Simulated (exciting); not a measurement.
# Core excitons at the O K edge of KClO3, part 3 of 3

Aim: the O K absorption edge of KClO3 with the electron–hole interaction treated explicitly, and what each term of the kernel does.

exciting sodium; X-ray absorption, core-level Bethe-Salpeter equation, exchange and statically screened direct term, Tamm-Dancoff, all-electron LAPW+lo PBEsol.

So far. Step 6 (Exchange alone): Maxima (height): 1.4 eV (0.57), 3.8 eV (0.22), 5.1 eV (0.29), 7.6 eV (0.19) and 9.7 eV (0.29); 1 lower ones aren't listed. The spectrum differs from the independent-particle run by 5 % r.m.s. Step 7 (Direct term alone): Maxima (height): -4.9 eV (1.02), -4.1 eV (0.67), 2.1 eV (0.25), 3.0 eV (0.26) and 5.2 eV (0.25); 3 lower ones aren't listed. The spectrum differs from the singlet run by 10 % r.m.s.

### 9. Local-field cutoff

Changed against the first singlet run: cutoff of the kernels (bohr⁻¹) from 3 to 1.5.

The input, input.xml:

```
<input>
  <title>KClO3</title>
  <structure speciespath="." autormt="false" epslat="1.0e-5">
    <crystal>
      <basevect>5.5028979691 3.1770996238 5.7351362421</basevect>
      <basevect>-5.5028979691 3.1770996238 5.7351362421</basevect>
      <basevect>0.0000000000 -6.3541992476 5.7351362421</basevect>
    </crystal>
    <species speciesfile="K.xml" rmt="2.100">
      <atom coord="0.9814630000 0.9814630000 0.9814630000"/>
    </species>
    <species speciesfile="Cl.xml" rmt="1.384">
      <atom coord="0.4891360000 0.4891360000 0.4891360000"/>
    </species>
    <species speciesfile="O.xml" rmt="1.384">
      <atom coord="0.4127520000 0.4127520000 0.8288610000"/>
      <atom coord="0.4127520000 0.8288610000 0.4127520000"/>
      <atom coord="0.8288610000 0.4127520000 0.4127520000"/>
    </species>
  </structure>
  <groundstate do="skip" xctype="GGA_PBE_SOL" ngridk="3 3 3" rgkmax="7" gmaxvr="14" nempty="8" swidth="0.001" maxscl="100" epsengy="1e-5"/>
  <xs xstype="BSE" ngridk="3 3 3" ngridq="3 3 3" vkloff="0.097 0.273 0.493" rgkmax="7" nempty="40" gqmax="1.5" lmaxapwwf="5" lmaxemat="2" broad="0.01654" tevout="true">
    <energywindow intv="18.242 19.859" points="439"/>
    <screening screentype="full" nempty="65"/>
    <BSE xas="true" xasspecies="3" xasatom="1" xasedge="K" bsetype="singlet" nstlxas="1 36"/>
    <qpointset>
      <qpoint>0 0 0</qpoint>
    </qpointset>
    <plan>
      <doonly task="xsgeneigvec"/>
      <doonly task="screen"/>
      <doonly task="scrcoulint"/>
      <doonly task="exccoulint"/>
    </plan>
  </xs>
</input>
```

The input, input.xml for the last start (plan only):

```
  <plan>
    <doonly task="bse"/>
  </plan>
```

Started as:

```
> OMP_NUM_THREADS=1 mpirun -n 2 exciting
> OMP_NUM_THREADS=2 exciting
```

Numbers of over 12 decimals in the logs are rounded to 6 here.

Log:

```text
| EXCITING SODIUM started for task xsgeneigvec ( 301)                          =
One-shot GS runs for BSE calculations
One-shot GS runs for k+qmt/2 grids
Info(xsgeneigvec): Generating eigenvectors for Q-point      1
Info(xsgeneigvec): Generation of eigenvectors finished
| EXCITING SODIUM started for task screen ( 430)                               =
Info(screenlauncher): Calculating screening for unshifted q-grid.
Info(screenlauncher): Number of q points:      10
Info(screenlauncher): lowest (partially)  unoccupied state:     18
[...]
Info(setup_bse_block): Setting up RR part of hamiltonian
Info(setup_bse_block): Singlet spin state
Info(bse): Diagonalizing RR Hamiltonian (TDA)
Info(bse): Invoking Lapack routine ZHEEVR
      1944 eigen solutions found in the interval:
         i1=       1 i2=    1944
Info(bse): Writing excition energies and oscillator strengths to text file.
Info(makespectrum_dist): Making spectrum using formula for coupling with time reversed AR basis.
Info(makespectrum_dist): Using formalism for vanishing momentum transfer.
Info(writederived): Writing quantities derived from the macroscopic dielectric function.
Info(bselauncher): Spectrum finished for iqmt=  1
Info(bselauncher): All done for BSE type singlet
```

Wall time 4.2 min (2 MPI ranks of Arm Neoverse V1, shared host).

These settings are cheaper. The spectrum differs from the singlet run by 27 % r.m.s. Moving the earlier curve by +0.3 eV leaves 12 %. The highest maximum lies at -4.4 eV (1.05), against -4.8 eV (1.00). The first bright state moves from -4.83 to -4.48 eV. The kernels miss the short-range part of the Coulomb interaction, its components above their cutoff.

```csv
E (eV),first run,this run
-8.0,0.03,0.02
-7.0,0.05,0.04
-6.0,0.15,0.10
-5.0,0.86,0.45
-4.0,0.68,0.83
-3.0,0.36,0.41
-2.0,0.11,0.12
-1.0,0.16,0.17
0.0,0.20,0.19
1.0,0.16,0.16
2.0,0.25,0.25
3.0,0.26,0.27
4.0,0.15,0.16
5.0,0.24,0.25
6.0,0.17,0.18
7.0,0.14,0.15
8.0,0.15,0.16
9.0,0.11,0.11
10.0,0.10,0.11
11.0,0.09,0.09
12.0,0.10,0.11
13.0,0.11,0.12
14.0,0.12,0.13
15.0,0.13,0.13
16.0,0.14,0.15
17.0,0.11,0.12
18.0,0.10,0.11
19.0,0.09,0.10
```

### 10. Ground state with other settings

In this try the input is made faulty on purpose, to show what that does.

The input, input.xml:

```
<input>
  <title>KClO3</title>
  <structure speciespath="." autormt="false" epslat="1.0e-5">
    <crystal>
      <basevect>5.5028979691 3.1770996238 5.7351362421</basevect>
      <basevect>-5.5028979691 3.1770996238 5.7351362421</basevect>
      <basevect>0.0000000000 -6.3541992476 5.7351362421</basevect>
    </crystal>
    <species speciesfile="K.xml" rmt="2.100">
      <atom coord="0.9814630000 0.9814630000 0.9814630000"/>
    </species>
    <species speciesfile="Cl.xml" rmt="1.384">
      <atom coord="0.4891360000 0.4891360000 0.4891360000"/>
    </species>
    <species speciesfile="O.xml" rmt="1.384">
      <atom coord="0.4127520000 0.4127520000 0.8288610000"/>
      <atom coord="0.4127520000 0.8288610000 0.4127520000"/>
      <atom coord="0.8288610000 0.4127520000 0.4127520000"/>
    </species>
  </structure>
  <groundstate do="fromscratch" xctype="GGA_PBE_SOL" ngridk="3 3 3" rgkmax="4.5" gmaxvr="14" nempty="8" swidth="0.001" maxscl="100" epsengy="1e-5"/>
</input>
```

The input, SPECIES.xml, added lines:

```
<lo l="L">  <!-- L = 0, 1, 2 -->
  <wf matchingOrder="0" trialEnergy="0.1500" searchE="false"/>
  <wf matchingOrder="1" trialEnergy="0.1500" searchE="false"/>
  <wf matchingOrder="0" trialEnergy="0.9000" searchE="false"/>
</lo>
```

Started as:

```
> OMP_NUM_THREADS=1 mpirun -n 2 exciting
```

Log:

```text
EXCITING SODIUM started
********************************************************************************
* Ground-state run starting from atomic densities                              *
********************************************************************************
+ Starting initialization                                                      +
[... lattice and species ...]
 Spin treatment                             :    spin-unpolarised
 Number of Bravais lattice symmetries       :      12
[...]
valence-band maximum at    9      0.6667  0.6667  0.3333
     conduction-band minimum at    8      0.6667  0.3333  0.3333
+ Self-consistent loop stopped                                                 +
 STATE.OUT is written
********************************************************************************
* Groundstate module stopped                                                   *
********************************************************************************
 Total time spent (seconds)                 :        38.30
| EXCITING SODIUM stopped                                                      =
[key lines of the parts left out:]
Total energy                               :     -1286.81741811
Fermi energy                               :         0.12105034
```

Run time: 39 s. Hardware: 2 MPI ranks.

Against the second ground state the total energy moves by 1584 meV an atom and the gap by 0.05 eV.

### 11. A changed run

In this try the input is made faulty on purpose, to show what that does.

input.xml: that of step 10 with these lines changed.

```diff
@@ -20,3 +20,20 @@
   </structure>
-  <groundstate do="fromscratch" xctype="GGA_PBE_SOL" ngridk="3 3 3" rgkmax="4.5" gmaxvr="14" nempty="8" swidth="0.001" maxscl="100" epsengy="1e-5"/>
+  <groundstate do="skip" xctype="GGA_PBE_SOL" ngridk="3 3 3" rgkmax="4.5" gmaxvr="14" nempty="8" swidth="0.001" maxscl="100" epsengy="1e-5"/>
+  <xs xstype="BSE" ngridk="3 3 3" ngridq="3 3 3" vkloff="0.097 0.273 0.493" rgkmax="4.5" nempty="40" gqmax="3" lmaxapwwf="5" lmaxemat="2" broad="0.01654" tevout="true">
+    <energywindow intv="18.278 19.895" points="439"/>
+    <screening screentype="full" nempty="65"/>
+    <BSE xas="true" xasspecies="3" xasatom="1" xasedge="K" bsetype="singlet" nstlxas="1 36"/>
+    <qpointset>
+      <qpoint>0 0 0</qpoint>
+    </qpointset>
+    <plan>
+      <doonly task="xsgeneigvec"/>
+      <doonly task="writepmatxs"/>
+      <doonly task="scrgeneigvec"/>
+      <doonly task="scrwritepmat"/>
+      <doonly task="screen"/>
+      <doonly task="scrcoulint"/>
+      <doonly task="exccoulint"/>
+    </plan>
+  </xs>
 </input>
```

The input, input.xml for the last start (plan only):

```
  <plan>
    <doonly task="bse"/>
  </plan>
```

Started as:

```
> OMP_NUM_THREADS=1 mpirun -n 2 exciting
> OMP_NUM_THREADS=2 exciting
```

Log:

```text
| EXCITING SODIUM started for task xsgeneigvec ( 301)                          =
One-shot GS runs for BSE calculations
One-shot GS runs for k+qmt/2 grids
Info(xsgeneigvec): Generating eigenvectors for Q-point      1
Info(xsgeneigvec): Generation of eigenvectors finished
| EXCITING SODIUM started for task writepmatxs ( 320)                          =
Info(writepmatxs): Momentum matrix elements finished
| EXCITING SODIUM started for task scrgeneigvec ( 401)                         =
One-shot GS runs for BSE calculations
One-shot GS runs for k+qmt/2 grids
[...]
Info(setup_bse_block): Setting up RR part of hamiltonian
Info(setup_bse_block): Singlet spin state
Info(bse): Diagonalizing RR Hamiltonian (TDA)
Info(bse): Invoking Lapack routine ZHEEVR
      1944 eigen solutions found in the interval:
         i1=       1 i2=    1944
Info(bse): Writing excition energies and oscillator strengths to text file.
Info(makespectrum_dist): Making spectrum using formula for coupling with time reversed AR basis.
Info(makespectrum_dist): Using formalism for vanishing momentum transfer.
Info(writederived): Writing quantities derived from the macroscopic dielectric function.
Info(bselauncher): Spectrum finished for iqmt=  1
Info(bselauncher): All done for BSE type singlet
```

Elapsed: 14 min, on 2 MPI ranks.

The input has a fault: the basis cutoff rgkmax is far too low. Against the singlet run the r.m.s. difference is 59 %. Moving the earlier curve by +0.9 eV leaves 7 %. The highest maximum lies at -3.9 eV (1.00), against -4.8 eV (1.00). The first bright state moves from -4.83 to -3.90 eV. The lowest bare transition of this run lies at 0.93 eV, against 0.00. A small basis shifts bands and core levels against each other.

```
E (eV)  first run  this run
  -8.0       0.03      0.02
  -7.0       0.05      0.03
  -6.0       0.15      0.06
  -5.0       0.86      0.16
  -4.0       0.68      0.94
  -3.0       0.36      0.64
  -2.0       0.11      0.32
  -1.0       0.16      0.11
   0.0       0.20      0.17
   1.0       0.16      0.20
   2.0       0.25      0.16
   3.0       0.26      0.24
   4.0       0.15      0.24
   5.0       0.24      0.13
   6.0       0.17      0.19
   7.0       0.14      0.18
   8.0       0.15      0.16
   9.0       0.11      0.16
  10.0       0.10      0.11
  11.0       0.09      0.09
  12.0       0.10      0.08
  13.0       0.11      0.10
  14.0       0.12      0.10
  15.0       0.13      0.11
  16.0       0.14      0.11
  17.0       0.11      0.13
  18.0       0.10      0.12
  19.0       0.09      0.11
```

### 12. The levels of theory side by side

```csv
level,curve passes 0.15 (eV),highest maximum (eV),its height
IP,-0.3,1.3,0.60
RPA,-0.2,1.4,0.57
direct only,-6.0,-4.9,1.02
singlet,-5.9,-4.8,1.00
```

| E (eV) | IP | RPA | direct only | singlet |
| --- | --- | --- | --- | --- |
| -8.0 | 0.00 | 0.00 | 0.03 | 0.03 |
| -7.0 | 0.01 | 0.01 | 0.06 | 0.05 |
| -6.0 | 0.01 | 0.01 | 0.18 | 0.15 |
| -5.0 | 0.01 | 0.01 | 0.99 | 0.86 |
| -4.0 | 0.01 | 0.01 | 0.66 | 0.68 |
| -3.0 | 0.02 | 0.02 | 0.33 | 0.36 |
| -2.0 | 0.03 | 0.03 | 0.11 | 0.11 |
| -1.0 | 0.07 | 0.06 | 0.16 | 0.16 |
| 0.0 | 0.30 | 0.26 | 0.20 | 0.20 |
| 1.0 | 0.58 | 0.55 | 0.16 | 0.16 |
| 2.0 | 0.52 | 0.54 | 0.25 | 0.25 |
| 3.0 | 0.21 | 0.21 | 0.26 | 0.26 |
| 4.0 | 0.22 | 0.22 | 0.14 | 0.15 |
| 5.0 | 0.28 | 0.29 | 0.24 | 0.24 |
| 6.0 | 0.16 | 0.16 | 0.17 | 0.17 |
| 7.0 | 0.18 | 0.18 | 0.14 | 0.14 |
| 8.0 | 0.18 | 0.18 | 0.14 | 0.15 |
| 9.0 | 0.20 | 0.20 | 0.10 | 0.11 |
| 10.0 | 0.26 | 0.26 | 0.10 | 0.10 |
| 11.0 | 0.21 | 0.21 | 0.08 | 0.09 |
| 12.0 | 0.16 | 0.17 | 0.10 | 0.10 |
| 13.0 | 0.14 | 0.14 | 0.11 | 0.11 |
| 14.0 | 0.14 | 0.14 | 0.12 | 0.12 |
| 15.0 | 0.13 | 0.13 | 0.12 | 0.13 |
| 16.0 | 0.15 | 0.15 | 0.14 | 0.14 |
| 17.0 | 0.16 | 0.16 | 0.11 | 0.11 |
| 18.0 | 0.20 | 0.20 | 0.10 | 0.10 |
| 19.0 | 0.21 | 0.21 | 0.09 | 0.09 |

### 13. Results

* absorber and edge: O K, atom 3
* surroundings: 1 Cl at 1.51 Å (terminal, site symmetry m)
* first bright state: -4.83 eV from the Kohn–Sham onset, on this mesh
* highest maximum: -4.8 eV
* cost of the BSE run: 19 min on 2 MPI ranks of Arm Neoverse V1, shared host; the last task ran on as many threads

In words: Is a core exciton bound? Yes on this mesh: the first bright state (over 5 % of the brightest) lies at -4.83 eV from the Kohn–Sham onset; weaker or dark states reach down to -4.95 eV. Changing the half width (eV) from 0.45 to 1.35 alters the spectrum by 36 % r.m.s. Exchange alone changes the independent-particle spectrum by 5 % r.m.s. Leaving exchange out of the full kernel changes the spectrum by 10 % r.m.s. Binding energies aren't converged on 27 k points, and fine structure above the first lines is partly noise of the mesh. The kernel cutoff is low for a compact core orbital, so the effect of exchange is a lower bound. The zero comes from the shifted mesh, which comes near the band minimum without meeting it. The Kohn–Sham onset, 508 eV, is no photon energy: the scale needs a rigid shift. Bands and screening come from semilocal DFT, whose small gap overscreens. Vibrations and energy-dependent lifetimes are left out. The structure is a Materials Project entry, computed there, and may be a hypothetical form.

[Banner, clock and machine lines of the logs are left out without a mark of their own.]

[Logs are printed without paths, hosts, clocks, repeated set-up lines and the standing remarks that a program may print on its own settings, such as how far it seeks lower states.]

[Hosts, paths, dates, database ids (printed as entryN), source tags and the programs' standing remarks are cut or masked in the printed files.]
